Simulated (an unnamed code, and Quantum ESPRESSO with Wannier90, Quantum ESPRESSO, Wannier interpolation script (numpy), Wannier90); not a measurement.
**FeNi in the unnamed code and in Quantum ESPRESSO with Wannier90**

Aim: run one cell of FeNi through two programs and see how far the Hall conductivities agree.

Main program and level: unnamed code, and Quantum ESPRESSO with Wannier90; PBE, plane waves, spinors with spin–orbit coupling; Wannier interpolation.

## Step 1: The starting structure

It takes space group P4/mmm (No. 123, tetragonal). The conventional cell has a = 2.533 Å, b = 2.533 Å, c = 3.582 Å, α = 90.00°, β = 90.00°, γ = 90.00°. Nearest to Fe lie 8 Ni at 2.53 Å and 4 Fe at 2.53 Å. Ni has 8 Fe at 2.53 Å and 4 Ni at 2.53 Å nearest. Farther neighbours are not listed.

The cell is taken from the Crystallography Open Database. 

## Step 2: SCF on spinors, the unnamed code

Anomalous and spin Hall currents need spin–orbit coupling here, so the states are spinors from the start. The run fixes the density and the energy scale for the windows of the Wannier step. With the coupling on, the direction of the moments lowers the symmetry and decides which components may be finite. A path through the zone is solved too, as a test for the model.

Starting order: parallel moments, majority spin along (0.00, 0.00, 1.00).

Input file input.yaml:

```yaml
crystal:
  lattice:
    - [2.533, 0.0, 0.0]
    - [0.0, 2.533, 0.0]
    - [0.0, 0.0, 3.582]
  atoms:
    - { symbol: Fe, position: [0.0, 0.0, 0.0], spin: 2.8, spin_axis: [0.0, 0.0, 1.0] }
    - { symbol: Ni, position: [0.5, 0.5, 0.5], spin: 1.0, spin_axis: [0.0, 0.0, 1.0] }
kpoints:
  mp_grid: { grid: [8, 8, 6] }
  band_path:
    path:
      - [0.0, 0.0, 0.0]
      - [0.0, 0.5, 0.0]
      - [0.5, 0.5, 0.0]
      - [0.0, 0.0, 0.0]
      - [0.0, 0.0, 0.5]
      - [0.0, 0.5, 0.5]
    npoints: 15
scf:
  occupations: { method: fermi_dirac, width: 0.05 }
  n_extra_bands: 20
  max_iter: 120
hamiltonian:
  xc: pbe
  pseudopotentials: { kind: nc_fr }
magnetization:
  noncollinear: true
  spin_orbit: true
basis:
  ecutwfc: 1070.0
output:
  write_bands: true
  eigenvalues: true
checkpoint:
  write: ck
```

The run is started by

```console
$ dft run input.yaml --threads 2 --pin off --max-ram 6144MiB --backend cpu --events-out ev --progress --plain --runs-dir out
```

Numbers of over 12 decimals in the logs are rounded to 6 here.

The log of the run:

```text
Warning: basis.ecutwfc = 1070 eV is below the records' recommended 1333.357926 eV, and the density's cutoff is lower with it unless basis.ecutrho_ratio is high enough to keep the records' density cutoff: compare with a run at a higher cutoff
scf.n_extra_bands = 20 over 34 filled bands (N_el = 34.0): the run solves 54 bands
Engine: dft, aarch64-unknown-linux-gnu
Pseudopotentials: kind: nc_fr
[...]
k-point 0: bands = [... 30 lower, 17.2703, 17.4056, 17.4850, 17.6672, 18.5150, 19.7913, 19.8681, 20.2617, ... 16 higher]
  k-point 1: bands = [... 30 lower, 17.2266, 17.2298, 17.3139, 17.6772, 18.1749, 18.8254, 19.4533, 19.6146, ... 16 higher]
  k-point 2: bands = [... 30 lower, 16.8660, 17.0107, 17.0436, 17.1582, 17.1654, 17.6991, 18.6746, 19.2287, ... 16 higher]
  k-point 59: bands = [... 30 lower, 17.2803, 17.3474, 17.6887, 18.4590, 19.3883, 20.5331, 25.4970, 25.5480, ... 16 higher]
[key lines of the parts left out:]
SCF converged after 16 iterations
Magnetization: |M| = 3.3966 μB,  M = (+0.0000, +0.0000, +3.3966) μB
Free energy (F): -7975.456747 eV
Fermi energy:    18.004455 eV
```

Wall time 2.5 min (2 threads of Arm Neoverse N1, shared host); peak memory 0.61 GiB.

Numbers from this step:

```yaml
fermi_energy: 18.00 eV
magnetization: 3.397 μB
```

The run ends ferromagnetic, in the typed pattern.

The cutoff lies under the one recommended for these potentials, to save time; total energies need not be converged at it.

## Step 3: Wannier functions

The dense sums are done on a tight-binding model made from this coarse mesh. The frozen window covers the Fermi energy, where the model has to be best; the outer window reaches high to give the trial orbitals states to project on.

Trial orbitals: Fe 4s, Fe 4p, Fe 3d, Ni 4s, Ni 4p and Ni 3d (36 spinor functions). The windows are counted from the Fermi energy of the run before: outer to 48.0 eV above it, frozen to 3.0 eV.

input.yaml, the sections that differ from step 2:

```yaml
kpoints:
  mp_grid: { grid: [8, 8, 6] }
checkpoint:
  read: ck
  post_process_only: true
output:
  wannier:
    kmesh: [5, 5, 4]
    projections:
      - { species: Fe, l: s, shell: 4 }
      - { species: Fe, l: p, shell: 4 }
      - { species: Fe, l: d, shell: 3 }
      - { species: Ni, l: s, shell: 4 }
      - { species: Ni, l: p, shell: 4 }
      - { species: Ni, l: d, shell: 3 }
    seedname: w
    disentanglement:
      window: [9.1, 66.0]
      frozen_window: [9.1, 21.0]
      conv_tol: 1.0e-07
      mix: 1.0
    minimise: true
    conv_tol: 1.0e-05
    max_iter: 1500
    write_tb: true
    ahc: { kmesh: [20, 20, 16], sigma_tolerance_s_per_cm: 10.0 }
# crystal, scf, hamiltonian, magnetization, basis: as in step 2
```

The log of the run:

```text
[...]
Fe: the file doesn't list 4p, so it is added from the neutral free atom
Ni: the file doesn't list 4p, so it is added from the neutral free atom
[...]
Crystal: 2 atoms, lattice volume = 22.982 Å³
Basis set: ecut = 1070 eV, 1875 PW (Γ)
Bands: 54, of which v1, the nominal top of the filled ones, is band 34 counted from 1 (33 counted from 0)
Symmetry: 8 space group operations + 8 with time reversal
[...]
WARN: <dir> 304 periodic images of 292 elements of H(R) lie 4.88e-4 to 1.95e-3 Å beyond their element's nearest image, near the 9.77e-4 Å window within which an element is shared among its images; whether they share it moves the interpolated H(k) by 1.6e-2 eV (Frobenius norm, root mean square over the Brillouin zone); at the model's own mesh points H(k) does not change
[key lines of the parts left out:]
Magnetization: |M| = 3.3966 μB,  M = (-0.0000, +0.0000, +3.3966) μB
Free energy (F): -7975.456747 eV
Fermi energy:    18.004455 eV
```

Wall time 6.6 min (2 threads); peak memory 1.2 GiB; 13 min of CPU time.

This step gave:

```yaml
gauge_invariant_spread: 19.83 Å²
total_spread: 25.31 Å²
line_searches_of_the_spread: 68
subspace_iterations: 53
mean_miss_of_frozen_states_between_mesh_points: 0.006576 eV
```

The run warns that some states missed the solver's threshold; the test on the path below shows whether that reached the model.

## Step 4: Interpolation on dense meshes

Now the model is summed over the zone. Several meshes show the convergence; the finer ones use the symmetry of the state to skip equivalent points.

A script picks the subspace from the projections, lowers the spread by a short descent, and takes spin and orbital operators from the orthonormalised projections. Pairs of states closer than 0.02 eV are damped in the spin and orbital sums (the key broadening serves the optics alone). Meshes are rounded to multiples of the Wannier mesh, and the results are averaged over the point group, which imposes its zeros and equalities. The tops of the windows are set anew from the energies on the Wannier mesh. Vectors are given as (σ_yz, σ_zx, σ_xy). The axis is that of the majority spin, which the programs print as a positive magnetization (up less down electrons); the magnetic moment of electrons points against their spin, so papers that count along it give the other sign.

Input file berry.in:

```
seed = w
model = projections
fermi_energy = 18.00445
temperature = 200
threads = 2
electrons = 18
moments = -0.000 -0.000 2.657  0.000 0.000 0.724
meshes = 20 20 16  45 45 36  70 70 56
reduce_mesh = true
outer_window = 9.1 64.36
frozen_window = 9.1 21.00
subspace_iterations = 15
spread_steps = 150
start = atomic
broadening = 0.2
plane = -0.5 -0.0 -0.5  1 0 0  0 0 1
plane_points = 61
node_window = 0.2
node_mesh = 14
tight_binding_limit = true
bands_file = bands.tsv
path = 0 0 0  0 0.5 0  0.5 0.5 0  0 0 0  0 0 0.5  0 0.5 0.5
check_window = 1.5
```

The run is started by

```console
$ python berry.py berry.in
```

The log of the run:

```text
Wannier interpolation of Berry-phase quantities

 bands 88, functions 36, k-points 100 (5 5 4), neighbours 6
 states in the outer window: 58 to 71; frozen: 20 to 24
 subspace: Omega_I = 20.0271 A^2 after 15 iterations; least singular value of the projections 7.46e-02; spread descent 30 steps; share on the trial orbitals 0.9902
 total spread 32.5940 A^2
   n      centre (A)                     spread (A^2)
   1    0.0000    0.0000    0.0000     1.3694
   2    0.0000    0.0000    0.0000     1.3966
   3    0.0000    0.0000    0.0000     1.5560
   4    0.0000    0.0000    0.0000     1.5925
   5    0.0000    0.0000    0.0000     1.5449
   6    0.0000    0.0000    0.0000     1.5904
[...]
sums are averaged over 16 operations of the point group (8 with time reversal)
 Fermi level of the model for 18 electrons at 200 K: 18.0666 eV (+62 meV from the typed one)

 bands on the path within 1.5 eV of the Fermi level: miss against the run's own, r.m.s. 14.3 meV, largest 107 meV (1459 levels)
 model ready after 25 s

 anomalous Hall conductivity at the Fermi level (S/cm)
   mesh            T = 0: yz          zx          xy    |  T: yz          zx          xy       seconds   points summed
   20   20   16          0.0         0.0      -132.6  |         0.0         0.0      -150.3      16.9      6400
   45   45   36          0.0         0.0      -161.7  |         0.0         0.0      -165.0      19.9      7500
   70   70   56          0.0         0.0      -144.8  |         0.0         0.0      -153.4      74.7     28800
 mesh 20 20 16: spin Hall z:xy x:yz y:zx     101.1     297.7     154.8; orbital    1467.1    2227.5    1804.1; Nernst   0.000   0.000  -0.422
 mesh 45 45 36: spin Hall z:xy x:yz y:zx     123.3     285.1     127.5; orbital    1441.2    2241.8    1793.2; Nernst   0.000   0.000  -0.309
 mesh 70 70 56: spin Hall z:xy x:yz y:zx     108.6     314.3     150.1; orbital    1454.1    2236.9    1796.5; Nernst   0.000   0.000  -0.105
 without the off-diagonal position elements, mesh 45 45 36, at T:         0.0         0.0      -159.2
 largest part removed by the averaging on the shifted mesh 20 20 16 (noise of model and mesh): ahc 28, shc 116, ohc 42

 at the Fermi level, T = 200 K: states below 18.000, density of states 1.333 /eV a cell
 anomalous Nernst conductivity yz zx xy (A/(m K)):     0.000     0.000    -0.105
 plasma energies xx yy zz (eV):    6.619    6.619    6.208
 spin moment of the model (muB):    0.000    0.000    3.376
 orbital moment about the atoms (muB):   0.0000   0.0000   0.1037
 spin Hall conductivity ((hbar/e) S/cm); rows current, columns field
   x         0.0        0.0        0.0
             0.0        0.0      314.3
             0.0     -150.1        0.0
   y         0.0        0.0     -314.3
             0.0        0.0        0.0
           150.1        0.0        0.0
   z         0.0      108.6        0.0
          -108.6        0.0        0.0
             0.0        0.0        0.0
 orbital (atom-centred) Hall conductivity ((hbar/e) S/cm); rows current, columns field
   x         0.0        0.0        0.0
             0.0        0.0     2236.9
             0.0    -1796.5        0.0
   y         0.0        0.0    -2236.9
             0.0        0.0        0.0
          1796.5        0.0        0.0
   z         0.0     1454.1        0.0
         -1454.1        0.0        0.0
             0.0        0.0        0.0
[...]
curvature map on 61 x 61 points: largest |Omega| x y z (A^2)        1.5        0.0      207.6

 touching points of neighbouring bands within 0.2 eV: 6 found (12 s; the search isn't exhaustive)
    k (fractional)              lower band  E-EF (eV)  Chern number
   0.1501  -0.4961   0.0000       17       0.072 line or unresolved
  -0.4961   0.1501   0.0000       17       0.072 line or unresolved
  -0.1500  -0.4977   0.0000       17       0.071 line or unresolved
  -0.4977  -0.1500   0.0000       17       0.071 line or unresolved
   0.1654  -0.4516   0.0000       17       0.146 line or unresolved
  -0.4516   0.1654   0.0000       17       0.146 line or unresolved

 done after 172 s
```

Elapsed: 2.9 min, on 2 threads; peak memory 0.43 GiB.

Counting electrons on the dense mesh moves the Fermi energy by +62 meV from the typed one; the mesh and smearing of the self-consistent run and the miss of the model all enter. All sums of the script use the moved value.

The model follows the run's bands within 1.5 eV of the Fermi energy to 14 meV r.m.s. and 107 meV at worst, inside the 50 and 400 meV that were set as limits.

On the meshes from coarse to fine the Hall conductivity along the spin axis at 200 K reads -150, -165 and -153 S/cm. The last step changes it by about 8 %.

On the meshes from coarse to fine the spin Hall component z:xy at 200 K reads 101, 123 and 109 (hbar/e) S/cm. The last step changes it by about 14 %, so the sum is not converged.

T = 200 K, mesh [70, 70, 56]. Anomalous Hall conductivity, xy against shift of the Fermi energy, zero at the neutral filling:

shift of the Fermi energy (eV), anomalous Hall conductivity, xy (S/cm) and a bar from the least value:
```
    -1.50       -177 #########################
    -1.40        601 ##############################
    -1.30        358 ############################
    -1.20       -325 ########################
    -1.10      -2404 #########
    -1.00      -3733 
    -0.90      -2507 ########
    -0.80      -1710 ##############
    -0.65       -762 #####################
    -0.55       -799 ####################
    -0.45       -845 ####################
    -0.35       -532 ######################
    -0.25       -351 #######################
    -0.15       -211 ########################
    -0.05       -153 #########################
     0.00       -153 #########################
     0.05       -137 #########################
     0.15        -84 #########################
     0.25        -40 ##########################
     0.35        -40 ##########################
     0.45        110 ###########################
     0.55        204 ###########################
     0.65         19 ##########################
     0.80        386 #############################
     0.90        279 ############################
     1.00       -278 ########################
     1.10        244 ############################
     1.20        544 ##############################
     1.30        120 ###########################
     1.40       -121 #########################
     1.50         11 ##########################
```

T = 200 K, mesh [70, 70, 56]. The spin Hall conductivity, z:xy by shift of the Fermi energy, zero at the neutral filling:

```csv
shift of the Fermi energy (eV),"spin Hall conductivity, z:xy ((hbar/e) S/cm)"
-1.50,-324
-1.40,97.8
-1.30,366
-1.20,544
-1.10,1112
-1.00,852
-0.90,464
-0.80,637
-0.65,384
-0.55,214
-0.45,174
-0.35,180
-0.25,148
-0.15,132
-0.05,119
0.00,109
0.05,108
0.15,97.7
0.25,85.2
0.35,78.2
0.45,93.5
0.55,194
0.65,301
0.80,405
0.90,174
1.00,-64
1.10,127
1.20,280
1.30,99.2
1.40,-114
1.50,34.8
```

## Step 5: SCF on spinors, Quantum ESPRESSO

The second program starts from the same cell and the same pattern of moments (typed as fractions of the valence charge, somewhat larger).

Starting order: parallel moments, majority spin along (0.00, 0.00, 1.00).

Input file scf.in:

```
&control
  calculation = 'scf', prefix = 'w', outdir = './tmp', pseudo_dir = './pseudo'
/
&system
  ibrav = 0, nat = 2, ntyp = 2
  ecutwfc = 66
  occupations = 'smearing', smearing = 'fd', degauss = 0.003675
  nbnd = 55
  noncolin = .true., lspinorb = .true.
  starting_magnetization(1) = 0.262, angle1(1) = 0.0000, angle2(1) = 0.0000
  starting_magnetization(2) = 0.083, angle1(2) = 0.0000, angle2(2) = 0.0000
/
&electrons
  conv_thr = 1e-09, mixing_beta = 0.4, mixing_mode = 'plain', electron_maxstep = 100
/
CELL_PARAMETERS angstrom
 2.53300000 0.00000000 0.00000000
 0.00000000 2.53300000 0.00000000
 0.00000000 0.00000000 3.58200000
ATOMIC_SPECIES
 Fe 1.0 Fe.upf
 Ni 1.0 Ni.upf
ATOMIC_POSITIONS crystal
 Fe 0.00000000 0.00000000 0.00000000
 Ni 0.50000000 0.50000000 0.50000000
K_POINTS automatic
 10 10 8 0 0 0
```

The run is started by

```console
$ OMP_NUM_THREADS=1 mpirun -n 2 pw.x -nk 2 -in scf.in > scf.out
```

The log of the run:

```text
[excerpt: banner, timings and solver notes left out]
Program PWSCF v.7.5 starts
     bravais-lattice index     =            0
     lattice parameter (alat)  =       4.7867  a.u.
     unit-cell volume          =     155.0931 (a.u.)^3
     number of atoms/cell      =            2
     number of atomic types    =            2
     number of electrons       =        34.00
     number of Kohn-Sham states=           55
[...]
Called by *egterg:
     Called by h_psi:
     General routines
     Parallel routines
=------------------------------------------------------------------------------=
   JOB DONE.
=------------------------------------------------------------------------------=
=------------------------------------------------------------------------------=
   JOB DONE.
=------------------------------------------------------------------------------=
[key lines of the parts left out:]
total magnetization       =     0.00    -0.00     3.38 Bohr mag/cell
!    total energy              =    -586.00882239 Ry
the Fermi energy is    18.0711 ev
convergence has been achieved in  12 iterations
```

Numbers from this step:

```
Fermi energy           : 18.07 eV
magnetization          : 0, 0, 3.38 μB
absolute magnetization : 3.71 μB
```

The run ends ferromagnetic, in the typed pattern.

## Step 6: Non-self-consistent run

This interface needs every point of a uniform mesh, without symmetry, and many empty states for the outer window.

Input file nscf.in:

```
&control
  calculation = 'nscf', prefix = 'w', outdir = './tmp', pseudo_dir = './pseudo', verbosity = 'low'
/
&system
  ibrav = 0, nat = 2, ntyp = 2
  ecutwfc = 66
  occupations = 'smearing', smearing = 'fd', degauss = 0.003675
  nbnd = 90
  noncolin = .true., lspinorb = .true.
  starting_magnetization(1) = 0.262, angle1(1) = 0.0000, angle2(1) = 0.0000
  starting_magnetization(2) = 0.083, angle1(2) = 0.0000, angle2(2) = 0.0000
  nosym = .true., noinv = .true.
/
&electrons
  conv_thr = 1e-09, mixing_beta = 0.4, mixing_mode = 'plain', electron_maxstep = 100, diago_full_acc = .true.
/
CELL_PARAMETERS angstrom
 2.53300000 0.00000000 0.00000000
 0.00000000 2.53300000 0.00000000
 0.00000000 0.00000000 3.58200000
ATOMIC_SPECIES
 Fe 1.0 Fe.upf
 Ni 1.0 Ni.upf
ATOMIC_POSITIONS crystal
 Fe 0.00000000 0.00000000 0.00000000
 Ni 0.50000000 0.50000000 0.50000000
K_POINTS crystal
100
 0.0000000000 0.0000000000 0.0000000000 0.01000000
 0.0000000000 0.0000000000 0.2500000000 0.01000000
 0.0000000000 0.0000000000 0.5000000000 0.01000000
 ... (the rest of the uniform mesh)
```

The run is started by

```console
$ OMP_NUM_THREADS=1 mpirun -n 2 pw.x -nk 2 -in nscf.in > nscf.out
```

The log of the run:

```text
[excerpt: banner, timings and solver notes left out]
[banner, memory and clock lines left out]
     bravais-lattice index     =            0
     lattice parameter (alat)  =       4.7867  a.u.
     unit-cell volume          =     155.0931 (a.u.)^3
     number of atoms/cell      =            2
     number of atomic types    =            2
     number of electrons       =        34.00
     number of Kohn-Sham states=           90
     kinetic-energy cutoff     =      66.0000  Ry
     charge density cutoff     =     264.0000  Ry
[...]
new r_m :   0.4125 (alat units)  1.9744 (a.u.) for type    2
     The potential is recalculated from file :
     ./tmp/w.save/charge-density
     Starting wfcs are   40 randomized atomic wfcs +   50 random wfcs
     Band Structure Calculation
     End of band structure calculation
     Number of k-points >= 100: set verbosity='high' to print the bands.
     the Fermi energy is    18.0878 ev
     (compare with:    18.0711 eV, computed in scf)
     XML data file, pseudopotentials, collected wavefunctions
```

## Step 7: Overlaps, projections and spin matrices

Overlaps between neighbouring points give spreads and the position operator; the spin matrices serve the spin current.

Input file pw2wan.in:

```
&inputpp
  outdir = './tmp', prefix = 'w', seedname = 'w'
  write_mmn = .true., write_amn = .true., write_spn = .true., spn_formatted = .true.
/
```

The run is started by

```console
$ OMP_NUM_THREADS=1 mpirun -n 2 pw2wannier90.x -in pw2wan.in > pw2wannier90.out
```

The log of the run:

```text
[excerpt: banner, timings and solver notes left out]
[banner, memory and clock lines left out]
     Reading nscf_save data
     ./tmp/w.save/
     IMPORTANT: XC functional enforced from input :
     Exchange-correlation= PBE
                           (   1   4   3   4   0   0   0)
     Any further DFT definition will be discarded
     Please, verify this is what you really want
     Reading collected, re-writing distributed wavefunctions
      Spin CASE ( non-collinear )
  Wannier mode is: standalone
  -----------------
  *** Reading nnkp
  -----------------
[...]
0.000000    0.000000    0.000000  1  1  1    1.000000
[... cut ...]
  *** Compute  A projections
  Number of local k points =      100
  AMN calculated
  ---------------
  *** Compute  M
  ---------------
  Number of local k points =      100
  MMN calculated
  ------------------
  *** Compute  Spin
  ------------------
  Number of local k points =      100
  SPIN calculated
  *** Orbital terms are not computed
  *** SHC terms are not computed
  ----------------
  *** Write bands
  ----------------
  *** Plot info is not printed
  *** Parity info is not printed
  ------------
  *** Stop pp
  ------------
     Internal routines:
     Internal routines:
```

[end of part 1 of 2]

[Logs and program files are shortened in this print: banners, set-up blocks, solver, clock and traceback lines can be left out without a mark of their own.]

[Logs are printed without paths, hosts, clocks, repeated set-up lines and the standing remarks that a program may print on its own settings, such as how far it seeks lower states.]

[Hosts, paths, dates, database ids (printed as entryN), source tags and the programs' standing remarks are cut or masked in the printed files.]

[Where a cell is said to come from a database of computed structures, the database is the Materials Project.]

[Lattice constants of own cells that a recipe calls measured were typed without a cited source.]
